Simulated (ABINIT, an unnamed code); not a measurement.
**CaO (P6_3/mmc): G0W0 on several meshes in ABINIT**

Wanted: mesh dependence and cost of G0W0 for CaO (P6_3/mmc).

Calculated with ABINIT 10.8.3; LDA and many-body steps on it, plane waves.

**1. The starting structure**

Symmetry: P6_3/mmc, No. 194, hexagonal system. Conventional cell: a = 3.992 Å, b = 3.992 Å, c = 4.785 Å, α = 90.00°, β = 90.00°, γ = 120.00°. Nearest to Ca lie 5 O at 2.30 to 2.39 Å. O has 5 Ca at 2.30 to 2.39 Å nearest. Farther neighbours and most contacts between anions are not listed.

The cell and positions are those that the Materials Project relaxed with its own functionals (PBE, PBE+U or r2SCAN), kept fixed. This is not the form that CaO usually takes at ambient conditions.

**2. Empty states on the mesh, 3×3×2 mesh, 131 bands**

This step: ABINIT 10.8.3; DFT, LDA, plane waves, norm-conserving pseudopotentials.

The sums over transitions need many empty states on a uniform mesh; this step solves for them.

run.abi reads:

```
acell 3*1.0 Angstrom
rprim 
  3.991975824494 -0.000000000024 0.000000000000
  -1.995987912227 3.457152475317 0.000000000000
  0.000000000000 0.000000000000 4.784840010000
ntypat 2
znucl 20 8
natom 4
typat 1 1 2 2
xred 
  0.333333333333 0.666666666667 0.750000000000
  0.666666666667 0.333333333333 0.250000000000
  0.333333333333 0.666666666667 0.250000000000
  0.666666666667 0.333333333333 0.750000000000
pp_dirpath "pseudos"
pseudos "Ca.upf, O.upf"
ecut 36
ngkpt 3 3 2
nshiftk 1
shiftk 0 0 0
kptopt 1
chksymbreak 0
irdden 1
istwfk *1
nband 131
prtvol 0
optdriver 6
gwr_task "HDIAGO"
paral_kgb 0
occopt 1
indata_prefix "in"
outdata_prefix "out"
tmpdata_prefix "tmp"
```

Run with:

```bash
$ OMP_NUM_THREADS=1 mpirun -n 4 abinit run.abi > log
```

Numbers of over 12 decimals in the logs are rounded to 6 here.

The log of the run:

```text
.Version 10.8.3 of ABINIT. v10.8.2 released Aug 2026.

 Symmetries : space group P6_3/m m c (#194); Bravais hP (primitive hexag.)
[... echo of the input left out ...]
== DATASET  1 ==================================================================
-   mpi_nproc: 4, omp_nthreads: 1 (-1 if OMP is not activated)

--- !DatasetInfo
iteration_state: {dtset: 1, }
dimensions: {natom: 4, nkpt: 6, mband: 131, nsppol: 1, nspinor: 1, nspden: 1, mpw: 4632, }
cutoff_energies: {ecut:  36.0, pawecutdg:  -1.0, }
[...]
Direct band gap semiconductor
 Fundamental gap:     3.023 (eV)
   VBM:     3.209 (eV) at k: [ 0.0000E+00,  0.0000E+00,  0.0000E+00]
   CBM:     6.231 (eV) at k: [ 0.0000E+00,  0.0000E+00,  0.0000E+00]
 Direct gap:         3.023 (eV) at k: [ 0.0000E+00,  0.0000E+00,  0.0000E+00]

== END DATASET(S) ==============================================================
================================================================================

 -outvars: echo values of variables after computation  --------
           etotal      0.0000000000E+00
            nband         131
             nkpt           6
          spgroup         194
 [... the other variables as echoed above ...]

 Calculation completed.
```

The job ended after 2.3 min (4 MPI ranks of Arm Neoverse V2, shared host; peak memory 4.8 GiB; 9 min of CPU time).

This step gave:

- gap: 3.023 eV
- k of the valence top: 0, 0, 0
- k of the conduction bottom: 0, 0, 0
- least direct gap: 3.023 eV
- k points computed: 6
- lowest point of the top converged band, above the valence top: 69.7005 eV

On this mesh the gap is 3.023 eV.

The density comes from a self-consistent run that is not shown.

**3. Screening, 3×3×2 mesh, 59 bands, screening to 114.3 eV**

The RPA dielectric matrix is built and inverted for each q.

This step: RPA screening on LDA, plane waves, norm-conserving pseudopotentials.

Edit run.abi of step 2 so:

```diff
@@ -22,10 +22,11 @@
 chksymbreak 0
-irdden 1
 istwfk *1
-nband 131
-prtvol 0
-optdriver 6
-gwr_task "HDIAGO"
-paral_kgb 0
 occopt 1
+irdwfk 1
+optdriver 3
+nband 59
+ecuteps 4.2
+inclvkb 2
+awtr 1
+symchi 1
 indata_prefix "in"
```

The log of the run:

```text
.Version 10.8.3 of ABINIT. v10.8.2 released Aug 2026.

 Symmetries : space group P6_3/m m c (#194); Bravais hP (primitive hexag.)
[... echo of the input left out ...]
== DATASET  1 ==================================================================
-   mpi_nproc: 4, omp_nthreads: 1 (-1 if OMP is not activated)

--- !DatasetInfo
iteration_state: {dtset: 1, }
dimensions: {natom: 4, nkpt: 6, mband: 59, nsppol: 1, nspinor: 1, nspden: 1, mpw: 4632, }
cutoff_energies: {ecut:  36.0, pawecutdg:  -1.0, }
electrons: {nelect:   3.20000000E+01, charge:   0.00000000E+00, occopt:   1.00000000E+00, tsmear:   1.00000000E-02, }

 SCREENING: Calculation of the susceptibility and dielectric matrices

 Based on a program developped by R.W. Godby, V. Olevano, G. Onida, and L. Reining.
 Incorporated in ABINIT by V. Olevano, G.-M. Rignanese, and M. Torrent.
.Using double precision arithmetic ; gwpc =  8

[... cell and pseudopotentials left out ...]
--------------------------------------------------------------------------------

 ==== K-mesh for the wavefunctions ====
 Number of points in the irreducible wedge :     6
[... list of points left out ...]
 Together with 24 symmetry operations and time-reversal symmetry
 yields    18 points in the full Brillouin Zone.

 ==== Q-mesh for the screening function ====
 Number of points in the irreducible wedge :     6
[... list of points left out ...]
 Together with 24 symmetry operations and time-reversal symmetry
 yields    18 points in the full Brillouin Zone.

 setmesh: FFT mesh size selected  =    24x   24x   36
          total number of points  =        20736

 vcoul_init : cutoff-mode = AUXILIARY_FUNCTION
 q-points for optical limit:   1
     1)      0.000010    0.000020    0.000030

- screening: taking advantage of time-reversal symmetry
- Maximum band index for partially occupied states nbvw = 16
- Remaining bands to be divided among processors   nbcw = 43
- Number of bands treated by each node ~10

 Number of electrons calculated from density =   32.0000; Expected =   32.0000
 average of density, n =  0.071809
 r_s =    1.4925
 omega_plasma =   25.8491 [eV]

 calculating chi0 at frequencies [eV] :
  1    0.000000E+00    0.000000E+00
  2    0.000000E+00    2.584910E+01

--------------------------------------------------------------------------------
  q-point number  1        q = ( 0.000000, 0.000000, 0.000000) [r.l.u.]
--------------------------------------------------------------------------------
[... chi0 elements left out ...]
 For q-point:  0.000010 0.000020 0.000030
  dielectric constant =   3.4479
  dielectric constant without local fields =   3.8338

  Average fulfillment of the sum rule on Im[epsilon] for q-point    1 :     42.43  [%]
[... wings left out ...]
  q-point number  2        q = ( 0.333333, 0.000000, 0.000000) [r.l.u.]
--------------------------------------------------------------------------------
[... chi0 elements left out ...]
  Average fulfillment of the sum rule on Im[epsilon] for q-point    2 :     53.28  [%]

 [... 4 further q-points ...]
```

It took 8.1 s on 4 MPI ranks; peak memory 0.6 GiB; 32 s of CPU time.

This step gave:

```
ε∞ with local fields, on this mesh, along the program's q direction : 3.448
the same without local fields                                       : 3.834
plasma frequency                                                    : 25.85 eV
plane waves in the screening matrix                                 : 177
```

Local fields lower ε∞ by 10 %. On a Γ-centred mesh this coarse the value itself is usually too large, while a short band sum pulls it down.

**4. 3×3×2**

The self-energy is evaluated for the states that the input lists, and the levels follow from it, in one-shot runs by the linearised quasiparticle equation.

This step: G0W0 on LDA, plane waves, norm-conserving pseudopotentials.

Edit run.abi of step 3 so:

```diff
@@ -25,8 +25,15 @@
 irdwfk 1
-optdriver 3
+optdriver 4
 nband 59
+gwcalctyp 0
+ecutsigx 36
+symsigma 1
+nkptgw 1
+kptgw 
+  0.0000000000 0.0000000000 0.0000000000
+bdgw 
+  15 19
 ecuteps 4.2
-inclvkb 2
-awtr 1
-symchi 1
+irdscr 1
+ppmodel 1
 indata_prefix "in"
```

The log of the run:

```text
.Version 10.8.3 of ABINIT. v10.8.2 released Aug 2026.

 Symmetries : space group P6_3/m m c (#194); Bravais hP (primitive hexag.)
[... echo of the input left out ...]
== DATASET  1 ==================================================================
-   mpi_nproc: 4, omp_nthreads: 1 (-1 if OMP is not activated)

--- !DatasetInfo
iteration_state: {dtset: 1, }
dimensions: {natom: 4, nkpt: 6, mband: 59, nsppol: 1, nspinor: 1, nspden: 1, mpw: 4632, }
cutoff_energies: {ecut:  36.0, pawecutdg:  -1.0, }
electrons: {nelect:   3.20000000E+01, charge:   0.00000000E+00, occopt:   1.00000000E+00, tsmear:   1.00000000E-02, }

 SIGMA: Calculation of the GW corrections

 Based on a program developped by R.W. Godby, V. Olevano, G. Onida, and L. Reining.
 Incorporated in ABINIT by V. Olevano, G.-M. Rignanese, and M. Torrent.
.Using double precision arithmetic ; gwpc =  8

[... cell and pseudopotentials left out ...]
--------------------------------------------------------------------------------

 ==== K-mesh for the wavefunctions ====
 Number of points in the irreducible wedge :     6
[... list of points left out ...]
 Together with 24 symmetry operations and time-reversal symmetry
 yields    18 points in the full Brillouin Zone.

 ==== Q-mesh for screening function ====
 Number of points in the irreducible wedge :     6
[... list of points left out ...]
 Together with 24 symmetry operations and time-reversal symmetry
 yields    18 points in the full Brillouin Zone.

 vcoul_init : cutoff-mode = AUXILIARY_FUNCTION
 q-points for optical limit:   1
     1)      0.000010    0.000020    0.000030
 setmesh: FFT mesh size selected  =    36x   36x   50
          total number of points  =        64800

 Number of electrons calculated from density =   32.0000; Expected =   32.0000
 average of density, n =  0.071809
 r_s =    1.4925
 omega_plasma =   25.8491 [eV]

 === KS Band Gaps ===
  >>>> For spin  1
   Minimum direct gap =   3.0226 [eV], located at k-point      :   0.0000  0.0000  0.0000
   Fundamental gap    =   3.0226 [eV], Top of valence bands at :   0.0000  0.0000  0.0000
                                       Bottom of conduction at :   0.0000  0.0000  0.0000
 SIGMA fundamental parameters:
 PLASMON POLE MODEL  1
 number of plane-waves for SigmaX                 4603
 number of plane-waves for SigmaC and W            177
 number of plane-waves for wavefunctions          4603
 number of bands                                    59
 number of independent spin polarizations            1
 number of spinorial components                      1
 number of k-points in IBZ                           6
 number of q-points in IBZ                           6
 number of symmetry operations                      24
 number of k-points in BZ                           18
 number of q-points in BZ                           18
 number of frequencies for dSigma/dE                 9
 frequency step for dSigma/dE [eV]                0.25
 number of omega for Sigma on real axis              0
 max omega for Sigma on real axis  [eV]           0.00
 zcut for avoiding poles [eV]                     0.10

 EPSILON^-1 parameters (SCR file):
 dimension of the eps^-1 matrix on file            177
 dimension of the eps^-1 matrix used               177
 number of plane-waves for wavefunctions          4603
 number of bands                                    59
 number of q-points in IBZ                           6
 number of frequencies                               2
 number of real frequencies                          1
 number of imag frequencies                          1

 matrix elements of self-energy operator (all in [eV])

 Perturbative Calculation

--- !SelfEnergy_ee
iteration_state: {dtset: 1, }
kpoint     : [   0.000,    0.000,    0.000, ]
spin       : 1
KS_gap     :    3.023
QP_gap     :    4.544
Delta_QP_KS:    1.521
data: !SigmaeeData |
     Band     E0 <VxcDFT>   SigX SigC(E0)      Z dSigC/dE  Sig(E)    E-E0       E
       15   2.107 -17.717 -23.268   4.572   0.782  -0.278 -18.483  -0.766   1.340
       16   3.209 -19.263 -24.613   4.759   0.783  -0.277 -19.726  -0.463   2.746
       17   6.231  -8.815  -4.465  -3.109   0.853  -0.173  -7.757   1.058   7.290
       18   9.232 -13.968  -6.857  -3.703   0.838  -0.193 -11.112   2.856  12.088
       19   9.232 -13.968  -6.857  -3.703   0.838  -0.193 -11.112   2.856  12.088

== END DATASET(S) ==============================================================
================================================================================

 -outvars: echo values of variables after computation  --------
           etotal      0.0000000000E+00
            nband          59
             nkpt           6
          spgroup         194
 [... the other variables as echoed above ...]

 Calculation completed.
```

It took 2.8 s on 4 MPI ranks; peak memory 0.14 GiB; 11 s of CPU time.

This step gave:

- G0W0 gap on the points computed: 4.544 eV
- starting gap on the mesh: 3.023 eV
- k of the valence top: 0, 0, 0
- k of the conduction bottom: 0, 0, 0
- Z at the valence top: 0.783
- Z at the conduction bottom: 0.853
- least direct G0W0 gap on the computed points: 4.544 eV

The gap on the mesh goes from 3.02 eV to 4.54 eV, a correction of +1.52 eV.

**5. Empty states on the mesh, 3×3×4 mesh, 63 bands**

This step: DFT, LDA, plane waves, norm-conserving pseudopotentials.

Edit run.abi of step 4 so:

```diff
@@ -17,3 +17,3 @@
 ecut 36
-ngkpt 3 3 2
+ngkpt 3 3 4
 nshiftk 1
@@ -22,18 +22,10 @@
 chksymbreak 0
+iscf -2
+irdden 1
 istwfk *1
-occopt 1
-irdwfk 1
-optdriver 4
-nband 59
-gwcalctyp 0
-ecutsigx 36
-symsigma 1
-nkptgw 1
-kptgw 
-  0.0000000000 0.0000000000 0.0000000000
-bdgw 
-  15 19
-ecuteps 4.2
-irdscr 1
-ppmodel 1
+nband 63
+nbdbuf 4
+tolwfr 1e-09
+nstep 60
+prtvol 0
 indata_prefix "in"
```

The log of the run:

```text
.Version 10.8.3 of ABINIT. v10.8.2 released Aug 2026.

 Symmetries : space group P6_3/m m c (#194); Bravais hP (primitive hexag.)
[... echo of the input left out ...]
== DATASET  1 ==================================================================
-   mpi_nproc: 4, omp_nthreads: 1 (-1 if OMP is not activated)

--- !DatasetInfo
iteration_state: {dtset: 1, }
dimensions: {natom: 4, nkpt: 9, mband: 63, nsppol: 1, nspinor: 1, nspden: 1, mpw: 4632, }
cutoff_energies: {ecut:  36.0, pawecutdg:  -1.0, }
[...]
0.92159    0.96387    1.09456    1.11022    1.11022    1.12617    1.20022    1.21192
   1.23312    1.32714    1.32714    1.35290    1.35290    1.37272    1.37272    1.40169
   1.41764    1.41764    1.44537    1.45273    1.45273    1.51619    1.51622
 prteigrs : prtvol=0 or 1, do not print more k-points.

== END DATASET(S) ==============================================================
================================================================================

 -outvars: echo values of variables after computation  --------
            nband          63
             nkpt           9
          spgroup         194
 [... the other variables as echoed above ...]

 Calculation completed.
```

Wall time 22 s (4 MPI ranks); peak memory 0.3 GiB; 87 s of CPU time.

This step gave:

```
gap                                                           : 3.023 eV
k of the valence top                                          : 0, 0, 0
k of the conduction bottom                                    : 0, 0, 0
least direct gap                                              : 3.023 eV
k points computed                                             : 9
lowest point of the top converged band, above the valence top : 35.18 eV
```

On this mesh the gap is 3.023 eV.

[end of part 1 of 2]

[Paths, hosts, dates, memory and timing lines, banners, echoed tables and standing remarks are left out of the program output.]

[Logs are printed without paths, hosts, clocks, repeated set-up lines and the standing remarks that a program may print on its own settings, such as how far it seeks lower states.]

[Runs of the session that timed out or met a known fault of the program may be left out.]

[Hosts, paths, dates, database ids (printed as entryN), source tags and the programs' standing remarks are cut or masked in the printed files.]

[G0W0 gaps are taken among the corrected bands and points alone; a level outside them can change the order at an edge.]

[Where the unnamed code stands beside ABINIT at settings called matched, ABINIT's density can come from a denser mesh and the files from another edition; pairs whose starting gaps differed by over 0.03 eV were left out, so agreement reads better than it is.]
